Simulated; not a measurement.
# The (100) face of WSi2 (18-atom slab): surface electronic structure, part 3 of 3

How far below the vacuum do the levels of the (100) face of WSi2 (18-atom slab) lie, and where along the normal do they sit? Spin–orbit coupling is left out of the bands unless a step names it.

DFT, PBE, plane-wave PAW, scalar-relativistic; PAW set soft_1.

So far, work function, upper face (eV): step 3 (relaxing the atoms) 4.91; step 4 (layer-resolved bands, DOS and potential) 4.91.

### 8. Z+1 stand-in on atom 9

System of this step: Si23PW12. The cell holds 36 atoms: 23 Si, 12 W and 1 P. Cell: a = 6.428 Å, b = 7.830 Å, c = 24.035 Å, α = 90.0°, β = 90.0°, γ = 90.0°. It derives from Si2W. Regions: L1, 6 atoms (4 Si and 2 W); L2, 6 atoms (1 P, 3 Si and 2 W); L3, 6 atoms (2 W and 4 Si); mid, 6 atoms (4 Si and 2 W); rest, 12 atoms (4 W and 8 Si). Vacuum lies along c.

The same swap on atom 9.

input.yaml reads:

```yaml
crystal:
  lattice:
    - [6.4276, 0.0, 0.0]
    - [0.0, 7.8299, 0.0]
    - [0.0, 0.0, 24.0345]
  atoms:
    - { symbol: Si, position: [0.5, 0.6732707131, 0.6675786512] }
    - { symbol: Si, position: [1.0, 0.6732707131, 0.6675786512] }
    - { symbol: Si, position: [0.5, 0.3267292869, 0.6675786512] }
    - { symbol: Si, position: [1.0, 0.3267292869, 0.6675786512] }
    - { symbol: W, position: [0.5, 1.0, 0.6622990015] }
    - { symbol: W, position: [1.0, 1.0, 0.6622990015] }
    - { symbol: Si, position: [0.25, 0.8308731317, 0.6024774743] }
    - { symbol: Si, position: [0.75, 0.8308731317, 0.6024774743] }
[... 24 atom lines left out ...]
    - { symbol: Si, position: [0.25, 0.1732707131, 0.3324213488] }
    - { symbol: Si, position: [0.75, 0.1732707131, 0.3324213488] }
    - { symbol: W, position: [0.25, 0.5, 0.3377009985] }
    - { symbol: W, position: [0.75, 0.5, 0.3377009985] }
kpoints:
  mp_grid: { grid: [6, 6, 1] }
scf:
  occupations: { method: fermi_dirac, width: 0.05 }
  n_extra_bands: 16
hamiltonian:
  xc: pbe
  pseudopotentials: { kind: paw, paw: { folder: soft_1 } }
output:
  forces: true
  write_potential: true
  volumetric_format: []
efield:
  axis: 3
  dipole_correction: true
```

The run is started by

```console
$ dft run input.yaml --threads 4 --pin off --max-ram 14336MiB --backend cpu --events-out ev --progress --plain --runs-dir out
```

Run time: 3.9 min. Hardware: 4 threads of Intel Xeon at 2.50GHz (Skylake/Cascade Lake), shared host; peak memory 4.5 GiB; 15 min of CPU time.

This step gave:

```yaml
free_energy: -140005.9165 eV
energy_at_zero_smearing: -140005.8323 eV
smearing_term_ts: 0.1685 eV
fermi_energy: 3.658 eV
symmetry_operations: 2
```

### 9. Z+1 stand-in on atom 17

System of this step: ReSi24W11. The cell holds 36 atoms: 24 Si, 11 W and 1 Re. Its edges and angles: a = 6.428 Å, b = 7.830 Å, c = 24.035 Å, α = 90.0°, β = 90.0°, γ = 90.0°. It derives from Si2W. Regions: L1, 6 atoms (4 Si and 2 W); L2, 6 atoms (4 Si and 2 W); L3, 6 atoms (1 Re, 1 W and 4 Si); mid, 6 atoms (4 Si and 2 W); rest, 12 atoms (4 W and 8 Si). Vacuum lies along c.

The same swap on atom 17.

input.yaml: that of step 8 with these lines changed.

```diff
@@ -14,3 +14,3 @@
     - { symbol: Si, position: [0.75, 0.8308731317, 0.6024774743] }
-    - { symbol: P, position: [0.25, 0.1691268683, 0.6024774743] }
+    - { symbol: Si, position: [0.25, 0.1691268683, 0.6024774743] }
     - { symbol: Si, position: [0.75, 0.1691268683, 0.6024774743] }
@@ -22,3 +22,3 @@
     - { symbol: Si, position: [1.0, 0.3347, 0.533429029] }
-    - { symbol: W, position: [0.5, 1.0, 0.533429029] }
+    - { symbol: Re, position: [0.5, 1.0, 0.533429029] }
     - { symbol: W, position: [1.0, 1.0, 0.533429029] }
```

Run time: 4 min. Hardware: 4 threads; peak memory 4.6 GiB; 15 min of CPU time.

Numbers from this step:

- free energy: -140369.5944 eV
- energy at zero smearing: -140369.5121 eV
- smearing term TS: 0.1645 eV
- Fermi energy: 3.646 eV
- symmetry operations: 4

### 10. Z+1 stand-in on atom 15

System of this step: Si23PW12. The cell holds 36 atoms: 23 Si, 12 W and 1 P. Cell: a = 6.428 Å, b = 7.830 Å, c = 24.035 Å, α = 90.0°, β = 90.0°, γ = 90.0°. It derives from Si2W. Regions: L1, 6 atoms (4 Si and 2 W); L2, 6 atoms (4 Si and 2 W); L3, 6 atoms (2 W, 1 P and 3 Si); mid, 6 atoms (4 Si and 2 W); rest, 12 atoms (4 W and 8 Si). Vacuum lies along c.

The same swap on atom 15.

input.yaml: that of step 9 with these lines changed.

```diff
@@ -20,5 +20,5 @@
     - { symbol: Si, position: [1.0, 0.6653, 0.533429029] }
-    - { symbol: Si, position: [0.5, 0.3347, 0.533429029] }
+    - { symbol: P, position: [0.5, 0.3347, 0.533429029] }
     - { symbol: Si, position: [1.0, 0.3347, 0.533429029] }
-    - { symbol: Re, position: [0.5, 1.0, 0.533429029] }
+    - { symbol: W, position: [0.5, 1.0, 0.533429029] }
     - { symbol: W, position: [1.0, 1.0, 0.533429029] }
```

Run time: 4.1 min. Hardware: 4 threads; peak memory 4.5 GiB.

Numbers from this step:

- free energy: -140005.7722 eV
- energy at zero smearing: -140005.6893 eV
- smearing term TS: 0.1658 eV
- Fermi energy: 3.664 eV
- symmetry operations: 2

### 11. Shifts from the Z+1 runs

An atom with a screened core hole acts like the next element, so the difference of two such total energies is the shift between the two sites; positive is more bound. Shifts count from the last listed atom of each element.

```
atom   region  replaced by  shell meant  free energy (eV)  shift (eV)
  W5  layer 1           Re           4f       -140369.685       -0.09
 W11  layer 2           Re           4f       -140369.722       -0.13
 W17  layer 3           Re           4f       -140369.594       +0.00
 Si3  layer 1            P           2p       -140006.348       -0.58
 Si9  layer 2            P           2p       -140005.917       -0.14
Si15  layer 3            P           2p       -140005.772       +0.00
```

The stand-in's nearest image is 6.4 Å away. The method gives no absolute levels and the same shift for every shell of an atom.

### 12. Summary of results

| Quantity | Value |
| --- | --- |
| work function | 4.91 eV |
| W 5d centre of the filled part above −10 eV, from the plotted curve, layer 1 | -2.29 eV |
| W 5d centre of the filled part above −10 eV, from the plotted curve, layer 3 | -3.02 eV |
| W 5d centre of the filled part above −10 eV, from the plotted curve, middle | -3.02 eV |
| W core shifts among the listed atoms, from the last listed one | -0.13 to +0.00 eV |
| Si core shifts among the listed atoms, from the last listed one | -0.58 to +0.00 eV |

**Reading.** The Fermi level of the (100) face of WSi2 (18-atom slab) lies 4.91 eV below the vacuum. Only the strongest levels a point were stored, too few to count surface states. Core shifts by the Z+1 route: W -0.13 to +0.00 eV; Si -0.58 to +0.00 eV. Among the sites run, the most bound Si 2p level is that of Si15 (layer 3), bonded to 5 W and 5 Si; the least bound, 0.58 eV shallower, that of Si3 (layer 1), bonded to 3 W and 3 Si. That is the order that electronegative neighbours give as a rule, though screening of the hole enters too. At 21.2 eV the valence spectrum has its highest listed peaks within 10.8 eV at 0.5 eV (W 5d) and 2.1 eV (W 5d). At 1486.7 eV the valence spectrum has its highest listed peaks within 13 eV at 0.5 eV (W 5d) and 2.1 eV (W 5d). The shell named is the one with most of the intensity, cross sections included, not always the one with most states there. Spin–orbit coupling is left out, which matters for the heavy atoms here. The slab's own atoms span 8.1 Å, so bulk bands appear as a few quantum-well levels, and states of the two faces can mix.

[Logs are printed without paths, hosts, clocks, repeated set-up lines and the standing remarks that a program may print on its own settings, such as how far it seeks lower states.]

[Hosts, paths, dates, database ids (printed as entryN), source tags and the programs' standing remarks are cut or masked in the printed files.]

[Maps of the electrostatic potential energy from the program leave out the sawtooth potential of an applied field or a dipole correction, so their vacuum need not be flat; work functions include it.]
